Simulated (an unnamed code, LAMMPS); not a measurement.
# Site preference of a vacancy of Zn in glassy 54SiO2-18MgO-26ZnO-3NiO (mol %) (99 atoms): runs compared

At which site of glassy 54SiO2-18MgO-26ZnO-3NiO (mol %) (99 atoms) does a vacancy of Zn cost least, and what about the site decides it?

Computed with the unnamed code: Kohn-Sham DFT, PBE, PAW (set soft_2), plane waves.

### 1. The cell as built

The cell holds 99 atoms: 21 Si, 7 Mg, 10 Zn, 1 Ni and 60 O. Its edges and angles: a = 10.869 Å, b = 10.869 Å, c = 10.869 Å, α = 90.0°, β = 90.0°, γ = 90.0°. 99 atoms (21 Si, 7 Mg, 10 Zn, 1 Ni, 60 O) placed at random at 2.94 g/cm³, melted at 4000 K for 10 ps at fixed volume with the Morse and Coulomb pair potential with partial charges (Pedone, Malavasi, Menziani, Cormack and Segre, J. Phys. Chem. B 110, 11780 (2006)). Quenched from 4000 K to 300 K at 10 K/ps and fixed volume, held 10 ps at zero pressure.

Limits known from the start: The quench rate of 10 K/ps is many orders above laboratory rates, so the cell is likely richer in defects and strain than a real sample. The network of bonds at the start is that of the classical potential that made the cell, and needn't be the one that DFT or experiment would give. Without a Hubbard term or exact exchange, open shells on Ni are likely too delocalised. Only the Γ point is sampled, in a cell whose shortest periodic width is 11 Å.

### 2. The reference run

The reference is a single point at the end of the relaxation.

Every defect cell starts from the geometry of this run and is relaxed in the fixed cell.

Its input, with most atom lines left out:

```yaml
crystal:
  lattice:
    - [10.86875, 0.0, 0.0]
    - [0.0, 10.86875, 0.0]
    - [0.0, 0.0, 10.86875]
  atoms:
    - { symbol: Si, position: [0.82513, 0.84177, 0.06568] }
    - { symbol: Si, position: [0.63143, 0.59253, 0.65672] }
    - { symbol: Si, position: [0.50327, 0.17155, 0.32556] }
    - { symbol: Si, position: [0.14377, 0.29554, 0.8423] }
    - { symbol: Si, position: [0.09218, 0.87094, 0.16688] }
    - { symbol: Si, position: [0.43228, 0.39618, 0.64957] }
    - { symbol: Si, position: [0.7987, 0.60646, 0.9041] }
    [... atom lines 8 to 99 left out ...]
magnetization:
  spin_polarized: true
kpoints:
  mp_grid: { grid: [1, 1, 1] }
hamiltonian:
  xc: pbe
scf:
  occupations: { method: gaussian, width: 0.025 }
  lower_state_search: "off"
output:
  forces: true
  stress: true
  populations: true
  dos:
    method: { smearing: { sigma: 0.08 } }
    de: 0.1
    projected: { site_lists: { Mg: [Mg], Ni: [Ni], O: [O], Si: [Si], Zn: [Zn] } }
  eigenvalues: true
  write_density: true
  write_potential: true
  volumetric_format: npy
  elf: true
```

| Quantity | Value |
| --- | --- |
| free energy per atom | -1009.8904 eV/atom |
| r.m.s. force component | 0.00969 eV/Å |
| pressure | 0.8736 GPa |
| total moment | 2 μB |

Filled and empty levels are parted by 0.871 eV (at Γ alone); a semilocal functional tends to put such gaps too low. In a disordered cell it changes from sample to sample, and tail or defect levels can set it.

### 3. The runs

Each row is one run, on 8 threads of Arm Neoverse V2, shared host. The free energy is the program's total, comparable only between runs with the same functional, potentials and atoms.

```csv
run,atoms,outcome,"ionic steps, all passes",free energy (eV),time,host memory (GiB)
Single point at the start,99,converged,-,-99972.072,27 s,3.1
Relaxation,99,converged,14,-99979.152,3.3 min,3.1
Single point at the relaxed geometry,99,converged,-,-99979.152,35 s,3.2
"Vacancy of Zn, site Zn30",98,converged,20,-96656.122,7.2 min,3.2
"Vacancy of Zn, site Zn29",98,converged,14,-96656.030,4.7 min,3.2
"Vacancy of Zn, site Zn34",98,converged,23,-96655.702,8.2 min,3.2
"Vacancy of Zn, site Zn35",98,converged,30,-96657.320,10 min,3.2
"Vacancy of Zn, site Zn38",98,converged,12,-96654.705,4.5 min,3.2
"Vacancy of Zn, site Zn36",98,converged,11,-96655.592,4.7 min,3.2
```

The surroundings of site Zn35, the cheapest one, after relaxation: 12 atoms, nearest first, with positions taken from that point. Atoms keep their numbers of the cell before the removal, where the removed atom was number 35.

```csv
atom,x,y,z,distance (Å),bonds,moment (μB)
O90,1.37,0.28,-1.32,1.92,2,0.05
O84,-1.00,1.53,1.28,2.23,2,0.01
Zn32,-1.16,-1.84,1.29,2.53,4,0.01
O70,1.04,-2.35,0.52,2.62,3,0.00
Zn37,2.00,-1.47,-1.12,2.72,4,0.01
O64,-1.44,-2.37,-0.57,2.83,2,0.28
Si15,1.50,-1.56,1.88,2.87,4,0.00
O83,2.48,-0.28,1.65,3.00,2,0.00
O61,0.17,-1.26,2.76,3.04,3,0.00
Si6,-2.56,1.00,1.34,3.06,4,0.00
O88,-2.30,-0.35,-2.00,3.06,2,0.02
O44,-2.69,-0.60,1.57,3.17,3,0.01
```

The column of bonds counts only the pairs O-Si within 2.08 Å, O-Zn within 2.27 Å, O-Mg within 2.48 Å, O-Ni within 2.38 Å; other neighbours, such as metal atoms beside each other in a compound, aren't counted, and periodic images can show an atom twice.

### 4. The sites compared

All these cells hold the same atoms, so their energies can be compared with no chemical potential.

```csv
site,neighbours,mean distance (Å),atoms within 6 Å,energy over the best site (eV),before relaxation (eV),gain on relaxing (eV),moment (μB)
Zn35,O4,1.98,68,0.00,0.61,3.39,4.0
Zn30,O4,2.00,67,1.20,0.12,1.71,2.0
Zn29,O5,2.13,64,1.29,0.08,1.57,2.0
Zn34,O4,2.03,66,1.62,0.00,1.17,4.0
Zn36,O4,2.04,68,1.73,0.33,1.39,3.9
Zn38,O5,2.09,67,2.61,0.65,0.82,1.7
```

Neighbours are those of the relaxed host within 2.50 Å (O-Zn); other pairs aren't counted.

### 5. Outcome

The cheapest site is Zn35 (4 neighbours, O4); the dearest, Zn38 (5 neighbours, O5), costs 2.6 eV more. By coordination the energies over the best site are 0.00 to 1.73 eV with 4 neighbours and 1.29 to 2.61 eV with 5 neighbours. At Zn35 (largest move 2.2 Å), Zn30 (largest move 1.8 Å) and Zn34 (largest move 1.6 Å) other atoms changed place, so the end state is more than the plain defect. Relaxation changes the order: the best site before relaxing was Zn34.

**Limits.** Defects are neutral and interact with their images. In a disordered cell the relaxation can also rearrange atoms far from the site. In the spin-polarised runs the search for a state of lower energy was switched off. Only 6 of the 10 Zn sites were tried; unless symmetry makes the others alike to these, a cheaper one may exist. Sites that ended on different moments differ in electronic state too. The run was spin polarised, started with a moment on one atom, ending at 2.0 μB in the cell; that starting order needn't be the real material's, and it bears on forces, charges and levels. With open d shells in the cell, the gap can be one between d levels of these ions, not the gap of the host.

The DFT runs together took 44 min of wall time.

[Logs are printed without paths, hosts, clocks, repeated set-up lines and the standing remarks that a program may print on its own settings, such as how far it seeks lower states.]

[Hosts, paths, dates, database ids (printed as entryN), source tags and the programs' standing remarks are cut or masked in the printed files.]
